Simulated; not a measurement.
# Effective band structure of Sr2CaWO6, part 3 of 3

Wanted: the spectral function A(k,E) of Sr2CaWO6 along the parent's path.

DFT, LDA, plane-wave PAW, default files, scalar-relativistic (the session's first sound run).

So far, gap on the k-mesh (eV): step 2 (effective bands) 2.52.

### Step 3. With spin–orbit coupling

This step: DFT, LDA, plane-wave PAW, default files, with spin-orbit coupling.

Spin–orbit coupling splits and shifts levels of heavy atoms, so the bands are solved again with spinors.

The input, input.yaml:

```yaml
crystal:
  lattice:
    - [5.908429, 0.0, 0.0]
    - [0.0, 8.375125, 0.0]
    - [0.0, 0.0, 5.965679]
  atoms:
    - { symbol: W, position: [0.5, 0.5, 0.508553] }
    - { symbol: W, position: [0.0, 0.0, 0.031872] }
    - { symbol: Sr, position: [0.5, 0.75177, 0.009305] }
    - { symbol: Sr, position: [0.0, 0.745424, 0.483709] }
    - { symbol: Sr, position: [0.5, 0.24823, 0.009305] }
    - { symbol: Sr, position: [0.0, 0.254576, 0.483709] }
    - { symbol: Ca, position: [0.0, 0.5, 0.003101] }
    - { symbol: Ca, position: [0.5, 0.0, 0.527242] }
    - { symbol: O, position: [0.244858, 0.0, 0.817299] }
    - { symbol: O, position: [0.5, 0.267812, 0.515762] }
    - { symbol: O, position: [0.735648, 0.5, 0.73639] }
    - { symbol: O, position: [0.755142, 0.0, 0.817299] }
    - { symbol: O, position: [0.77723, 0.0, 0.276421] }
    - { symbol: O, position: [0.730824, 0.5, 0.274143] }
    - { symbol: O, position: [0.22277, 0.0, 0.276421] }
    - { symbol: O, position: [0.5, 0.732188, 0.515762] }
    - { symbol: O, position: [0.0, 0.767339, 0.041587] }
    - { symbol: O, position: [0.0, 0.232661, 0.041587] }
    - { symbol: O, position: [0.264352, 0.5, 0.73639] }
    - { symbol: O, position: [0.269176, 0.5, 0.274143] }
kpoints:
  mp_grid: { grid: [4, 4, 4] }
scf:
  occupations: { method: fermi_dirac, width: 0.02 }
  n_extra_bands: 32
hamiltonian:
  xc: lda
  pseudopotentials: { kind: paw_fr }
output:
  forces: true
  stress: true
  eigenstates:
    kpoints:
      - [0.0, 0.0, 0.0]
      - [0.0, 0.08319267, 0.0]
      - [0.0, 0.16638533, 0.0]
      - [0.0, 0.249578, 0.0]
      - [0.0, 0.33277067, 0.0]
      - [0.0, 0.41596333, 0.0]
      # [... 46 more points ...]
      - [0.08259933, -0.00168767, 0.08420767]
      - [0.04129967, -0.00168783, 0.04210383]
    e_range: [-7.0, 6.0]
    unfold: { supercell_matrix: [[0, 1, 0], [1, -1, 1], [1, 0, -1]] }
magnetization:
  noncollinear: true
  spin_orbit: true
```

On the command line:

```
dft run input.yaml --threads 4 --pin off --max-ram 10240MiB --backend cpu --events-out ev --progress --plain --runs-dir out
```

Numbers of over 12 decimals in the logs are rounded to 6 here.

What it wrote:

```text
[...]
non-collinear run that drives no moment, with spin-orbit: no starting moment large enough to seed its density (crystal.atoms[].spin), no starting occupations that ask for one, no magnetisation constraint and no magnetic field, so the semilocal B_xc is pinned to zero
Crystal: 20 atoms, lattice volume = 295.205 Å³
Basis set: ecut = 420 eV, 5767 PW (Γ)
Bands: 192, of which v1, the nominal top of the filled ones, is band 160 counted from 1 (159 counted from 0)
Symmetry: 4 space group operations + 4 with time reversal
[...]
k-points: 27 of 64 (time reversal used)
Projection manifold: j_resolved (fully-relativistic pseudo-atomic orbitals)
[...]
SCF iter   1: F=—  HF=-44338.881992 eV  |F-HF|=—  |Δ(HF+E_count)|=         —  Δρ=9.00e-2  dr2=6.67e1  dr2_m=0.00e0 (ungated)  ethr=3.10e-3  |M|=0.00e0 ∫|m|=0.00e0 μB  |m|>n=0.0e0 m-floor=0.0e0 τ_xc=0.0e0  β_m=0.30  ⟨swp⟩=10.5  Hψ=32654  notcnv=0  defer=131
[...]
spin=Noncollinear: Resta preconditioning applied to the charge; magnetization (m_x, m_y, m_z) channels mix plain (no charge-response kernel on spin).
SCF iter   2: F=—  HF=-44326.191507 eV  |F-HF|=—  |Δ(HF+E_count)|=    1.27e1  Δρ=5.21e-2  dr2=2.01e1  dr2_m=0.00e0 (ungated)  ethr=3.10e-3  |M|=0.00e0 ∫|m|=0.00e0 μB  |m|>n=0.0e0 m-floor=0.0e0 τ_xc=0.0e0  β_m=0.48  ⟨swp⟩=5.8  Hψ=10882  notcnv=0  defer=679
[...]
SCF iter  12: F=-44320.969687 eV  HF=-44320.969687 eV  |F-HF|=2.83e-8  |Δ(HF+E_count)|=   3.85e-8  Δρ=4.38e-6  dr2=4.56e-8  dr2_m=0.00e0 (ungated)  ethr=6.25e-11  |M|=0.00e0 ∫|m|=0.00e0 μB  |m|>n=0.0e0 m-floor=0.0e0 τ_xc=0.0e0  ⟨swp⟩=20.0  Hψ=36205  notcnv=0
SCF 1 converged in 12 iterations: F = -44320.969687 eV  dr2 = 4.56e-8
[...]
NSCF: frozen V_eff on 54 k-points
SCF converged after 12 iterations
Magnetization: |M| = 0.0000 μB,  M = (+0.0000, +0.0000, +0.0000) μB
Absolute magnetization: 0.0000 μB (∫|m|)
  site 0: m = (+0.0000, +0.0000, +0.0000) μB, |m| = 0.0000 μB  (R = 0.80 Å)
  site 1: m = (+0.0000, +0.0000, +0.0000) μB, |m| = 0.0000 μB  (R = 0.80 Å)
  site 2: m = (+0.0000, +0.0000, +0.0000) μB, |m| = 0.0000 μB  (R = 1.16 Å)
  site 3: m = (+0.0000, +0.0000, +0.0000) μB, |m| = 0.0000 μB  (R = 1.09 Å)
  site 4: m = (+0.0000, +0.0000, +0.0000) μB, |m| = 0.0000 μB  (R = 1.16 Å)
  site 5: m = (+0.0000, +0.0000, +0.0000) μB, |m| = 0.0000 μB  (R = 1.09 Å)
  site 6: m = (+0.0000, +0.0000, +0.0000) μB, |m| = 0.0000 μB  (R = 0.92 Å)
  site 7: m = (+0.0000, +0.0000, +0.0000) μB, |m| = 0.0000 μB  (R = 0.92 Å)
  site 8: m = (+0.0000, +0.0000, +0.0000) μB, |m| = 0.0000 μB  (R = 0.80 Å)
  site 9: m = (+0.0000, +0.0000, +0.0000) μB, |m| = 0.0000 μB  (R = 0.80 Å)
  site 10: m = (+0.0000, +0.0000, +0.0000) μB, |m| = 0.0000 μB  (R = 0.80 Å)
  site 11: m = (+0.0000, +0.0000, +0.0000) μB, |m| = 0.0000 μB  (R = 0.80 Å)
  site 12: m = (+0.0000, +0.0000, +0.0000) μB, |m| = 0.0000 μB  (R = 0.81 Å)
  site 13: m = (+0.0000, +0.0000, +0.0000) μB, |m| = 0.0000 μB  (R = 0.81 Å)
  site 14: m = (+0.0000, +0.0000, +0.0000) μB, |m| = 0.0000 μB  (R = 0.81 Å)
  site 15: m = (+0.0000, +0.0000, +0.0000) μB, |m| = 0.0000 μB  (R = 0.80 Å)
  site 16: m = (+0.0000, +0.0000, +0.0000) μB, |m| = 0.0000 μB  (R = 0.80 Å)
  site 17: m = (+0.0000, +0.0000, +0.0000) μB, |m| = 0.0000 μB  (R = 0.80 Å)
  site 18: m = (+0.0000, +0.0000, +0.0000) μB, |m| = 0.0000 μB  (R = 0.80 Å)
  site 19: m = (+0.0000, +0.0000, +0.0000) μB, |m| = 0.0000 μB  (R = 0.81 Å)
Free energy (F): -44320.969687 eV
[...]
Internal energy: -44320.969687 eV  (E = F + TS)
E sigma→0 (E₀):  -44320.969687 eV
Fermi energy:    8.962526 eV
[...]
--- Forces (eV/Å), atoms counted from 1 ---
  atom   1  W      0.00000000     0.00000000     0.06972232
  atom   2  W      0.00000000     0.00000000    -0.10928606
  atom   3  Sr     0.00000000     0.02867795    -0.00078031
  atom   4  Sr     0.00000000    -0.03451825    -0.26608999
  atom   5  Sr     0.00000000    -0.02867795    -0.00078031
  atom   6  Sr     0.00000000     0.03451825    -0.26608999
  atom   7  Ca     0.00000000     0.00000000     0.04837231
  atom   8  Ca     0.00000000     0.00000000     0.05279102
  atom   9  O     -0.70094231     0.00000000     0.71051862
  atom  10  O      0.00000000     0.91207373    -0.00627091
  atom  11  O     -0.65731137     0.00000000    -0.60844212
  atom  12  O      0.70094231     0.00000000     0.71051862
  atom  13  O      0.57248328     0.00000000    -0.59533758
  atom  14  O     -0.58787920     0.00000000     0.68532485
  atom  15  O     -0.57248328     0.00000000    -0.59533758
  atom  16  O      0.00000000    -0.91207373    -0.00627091
  atom  17  O      0.00000000     0.89135682     0.05020305
  atom  18  O     -0.00000000    -0.89135682     0.05020305
  atom  19  O      0.65731137     0.00000000    -0.60844212
  atom  20  O      0.58787920     0.00000000     0.68532485
  max |Σ_I F_I| component: 1.49e-4 eV/Å
--- Stress (GPa, compression-positive) ---
      -11.804235       0.000000       0.000000
        0.000000     -11.788181       0.000000
        0.000000       0.000000     -11.620265
  P = ⅓ Tr σ = -11.7376 GPa (-117.376 kbar)
--- Band table (eV; the first three rows and the last of 27) ---
  k-point 0: bands = [... 156 lower, 7.6336, 7.6336, 7.7113, 7.7113, 10.2295, 10.2295, 10.2850, 10.2850, ... 28 higher]
  k-point 1: bands = [... 156 lower, 7.5337, 7.5337, 7.5587, 7.5587, 10.4478, 10.4478, 10.5313, 10.5313, ... 28 higher]
  k-point 2: bands = [... 156 lower, 7.3368, 7.3368, 7.3786, 7.3786, 10.7365, 10.7365, 10.7782, 10.7782, ... 28 higher]
  k-point 26: bands = [... 156 lower, 7.2138, 7.2138, 7.2434, 7.2434, 10.7287, 10.7287, 10.7577, 10.7577, ... 28 higher]
```

Wall time 6.8 min (4 threads of Intel Xeon Platinum 8375C at 2.90GHz (Ice Lake), shared host); peak memory 5.1 GiB; 27 min of CPU time.

Numbers from this step:

| Quantity | Value |
| --- | --- |
| free energy | -44320.9697 eV |
| Fermi energy | 8.963 eV |
| pressure | -11.74 GPa |
| gap on the k-mesh | 2.500 eV |

A(k,E), total over k along the path and E. Zero: valence-band maximum.

Values in eV⁻¹, 12 rows by 16 columns, each cell a mean:
```
 5.5  4.9  5.8  5.1  4.1  3.4  6.2  5.5  5.6  5.6  6.3  7.2  5.3  2.2  2.6  4.9
 4.1  4.0  1.0  0.5  0.4  0.3  0.7  3.9  4.1  4.2  3.0  0.4  0.3  0.3  0.4  0.5
 2.0  1.4  2.9  3.4  3.3  2.7  1.9  1.0  2.0  1.8  1.1  1.9  2.1  2.3  2.7  3.4
 5.1  4.6  2.7  2.1  2.4  3.1  3.9  5.0  5.1  5.1  4.9  3.9  3.7  3.4  3.0  2.2
 0.7  0.5  0.4  0.4  0.3  0.2  0.3  0.4  0.6  0.6  0.3  0.3  0.2  0.2  0.2  0.4
 0.5  0.4  0.3  0.3  0.3  0.3  0.3  0.4  0.5  0.5  0.4  0.3  0.3  0.3  0.3  0.3
 8.3  6.5  3.9  3.4  2.9  2.9  4.4  6.2  8.1  8.0  5.8  4.2  3.6  3.3  3.1  3.3
 8.6  9.9 10.7 11.2 11.6 10.8  9.7  9.8  8.7  8.9  9.5  8.2  8.9 10.6 11.3 11.5
 5.2  5.4  7.9  8.1  7.9  7.9  7.2  5.6  5.2  5.2  6.2  8.8  8.8  7.7  7.8  8.0
 1.8  2.4  1.9  1.8  2.1  3.2  3.8  2.6  1.8  1.9  2.8  4.4  4.3  3.2  2.5  1.8
10.5 10.4  9.6  8.6  9.5  9.8  9.6 10.5 10.5 10.5 10.5  9.4  9.4  9.7  9.4  8.7
 0.9  0.8  1.4  2.5  1.6  0.9  0.7  0.7  0.9  0.9  0.6  0.5  0.6  1.0  1.5  2.4
```
Columns: k along the path (Å⁻¹) from 0 to 3.36 (not evenly spaced); rows upwards: E (eV) from -5.45 to 6.27.

Peaks of A(k,E) at the labelled points: for each region the eleven nearest the zero at most, each over 6 % of that point's highest, and the highest may be left out; weight and spread sum the levels within three half widths or 0.3 eV, so near peaks share levels. Peaks of the spectral function, the first 40 of 66 rows:

| point | weight on | E (eV) | A (1/eV) | weight near the peak | rms spread of levels (eV) |
| --- | --- | --- | --- | --- | --- |
| Γ | total | -4.21 | 19.77 | 11.55 | 0.115 |
| Γ | total | -4.03 | 21.58 | 11.7 | 0.119 |
| Γ | total | -2.55 | 7.249 | 2.118 | 0.066 |
| Γ | total | -2.15 | 13.38 | 4.035 | 0.021 |
| Γ | total | -1.09 | 17.02 | 5.837 | 0.057 |
| Γ | total | -0.49 | 14.63 | 5.894 | 0.095 |
| Γ | total | -0.09 | 17.14 | 5.843 | 0.047 |
| Γ | total | 2.59 | 10.69 | 4.005 | 0.055 |
| Γ | total | 2.97 | 6.916 | 1.843 | 0 |
| Γ | total | 4.11 | 6.64 | 2.032 | 0.034 |
| Γ | total | 4.83 | 12.35 | 3.873 | 0.014 |
| X | total | -4.13 | 8.887 | 4.366 | 0.142 |
| X | total | -3.79 | 14.13 | 6.088 | 0.086 |
| X | total | -2.45 | 8.609 | 4.817 | 0.126 |
| X | total | -2.23 | 11.03 | 5.799 | 0.13 |
| X | total | -1.67 | 10.04 | 5.687 | 0.103 |
| X | total | -1.47 | 17.12 | 9.139 | 0.154 |
| X | total | -0.65 | 10.05 | 4.106 | 0.089 |
| X | total | -0.11 | 6.314 | 2.157 | 0.057 |
| X | total | 2.53 | 5.044 | 1.995 | 0.069 |
| X | total | 3.59 | 6.673 | 1.902 | 0 |
| X | total | 3.93 | 6.706 | 1.968 | 0.028 |
| U | total | -3.77 | 15.32 | 8.087 | 0.105 |
| U | total | -2.57 | 7.894 | 3.59 | 0.123 |
| U | total | -2.31 | 9.104 | 5.764 | 0.173 |
| U | total | -2.17 | 9.395 | 3.958 | 0.088 |
| U | total | -1.75 | 9.499 | 4.034 | 0.109 |
| U | total | -1.45 | 12.95 | 7.685 | 0.154 |
| U | total | -1.27 | 12.98 | 6.735 | 0.141 |
| U | total | -0.87 | 16.1 | 8.011 | 0.139 |
| U | total | -0.25 | 5.97 | 2.189 | 0.06 |
| U | total | 2.85 | 6.077 | 2.026 | 0.039 |
| U | total | 3.43 | 6.782 | 2.033 | 0.057 |
| K | total | -2.55 | 7.589 | 3.996 | 0.134 |
| K | total | -2.29 | 9.367 | 5.458 | 0.16 |
| K | total | -2.19 | 9.618 | 3.973 | 0.083 |
| K | total | -1.75 | 9.338 | 4.342 | 0.105 |
| K | total | -1.55 | 11.88 | 7.466 | 0.172 |
| K | total | -1.41 | 12.35 | 6.945 | 0.148 |
| K | total | -1.27 | 12.13 | 8.223 | 0.186 |

Edge weights, by row:

| state (among the solved points) | E (eV) | k1 | k2 | k3 | weight |
| --- | --- | --- | --- | --- | --- |
| valence top | 0 | 0 | 0 | 0 | 0.644 |
| valence top | 0 | 0.5 | 0 | 0.5 | 0.356 |
| conduction bottom | 2.518 | 0.5416 | 0 | 0.5416 | 0.608 |
| conduction bottom | 2.518 | 0.0416 | 0 | 0.0416 | 0.392 |

Levels are drawn here with a half width of 0.1 eV, so heights of A(k,E) don't compare between steps with other widths.

Side by side:

| quantity | this run | base run | difference |
| --- | --- | --- | --- |
| gap on the k-mesh (eV) | 2.5002 | 2.5175 | -0.0173 |

At this level the gap is 2.50 eV on the k-mesh of the self-consistent run, which can miss the band edges. Forces of up to 1.00 eV/Å remain, so this geometry is not at rest at this level. At -11.7 GPa the cell is away from the equilibrium volume of this level: left free, it would shrink.

### Step 4. What came out

| Quantity | Value |
| --- | --- |
| least gap of the main run, on its meshes and path | 2.52 eV |
| valence top among the solved points | 0.00 eV, weight 0.64 at (0.00, 0.00, 0.00) of the small cell's zone |
| conduction bottom among the solved points | 2.55 eV, weight 0.76 at (0.46, 0.00, 0.46) of the small cell's zone |
| weight of the stored levels near the edges (6 eV each way at most) held by levels of under half a state | 16 %, in 13.2 levels a point |
| strongest listed peak within 13 eV of the zero, at 1486.7 eV | 4.0 eV binding, mostly W 5d |
| strongest listed peak within 13 eV of the zero, at 21.2 eV | 4.0 eV binding, mostly O 2p |
| W 5d centre of the filled part | -6.11 eV (3.8 states an atom) |

What this shows: In Sr2CaWO6, 54 % of the unfolded weight of the stored levels near the edges (6 eV each way at most) lies in levels of weight 0.8 or more, which follow one band of the small cell, and 16 % in levels under 0.5 (counting the strongest levels, 40 or so a point); close or degenerate levels can share a band's weight without a visible splitting, and the cell has a gap of 2.52 eV. At 21.2 eV the valence spectrum has its highest listed peaks within 10.8 eV at 0.9 eV (O 2p), 1.6 eV (O 2p), 2.3 eV (O 2p) and 4.0 eV (O 2p). At 1486.7 eV the valence spectrum has its highest listed peak within 13 eV at 4.0 eV (W 5d), and the deeper Sr 4p line at 15.4 eV is higher still (without the spin–orbit splitting that a measurement shows). The shell named is the one with most of the intensity, cross sections included, not always the one with most states there. With spin-orbit coupling on, the gap stays within 0.02 eV. The structure comes from a computed Materials Project entry, not from a measurement. Semilocal Kohn–Sham gaps are too small. The cell isn't relaxed at this level (forces up to 0.98 eV/Å). The small cell is a construct: the lattice that results if the sites told apart by the superstructure are taken as alike. No such crystal need exist. Point labels of the unfolded spectra are those of the small cell's ideal zone; band tables of other cells use their own zones, and a strained cell shifts the points a little. In an ordered cell, fractional weights come from the new period, which folds the small cell's bands onto each other and mixes them.

[Logs are printed without paths, hosts, clocks, repeated set-up lines and the standing remarks that a program may print on its own settings, such as how far it seeks lower states.]

[Hosts, paths, dates, database ids (printed as entryN), source tags and the programs' standing remarks are cut or masked in the printed files.]

[Maps of the electrostatic potential energy from the program leave out the sawtooth potential of an applied field or a dipole correction, so their vacuum need not be flat; work functions include it.]
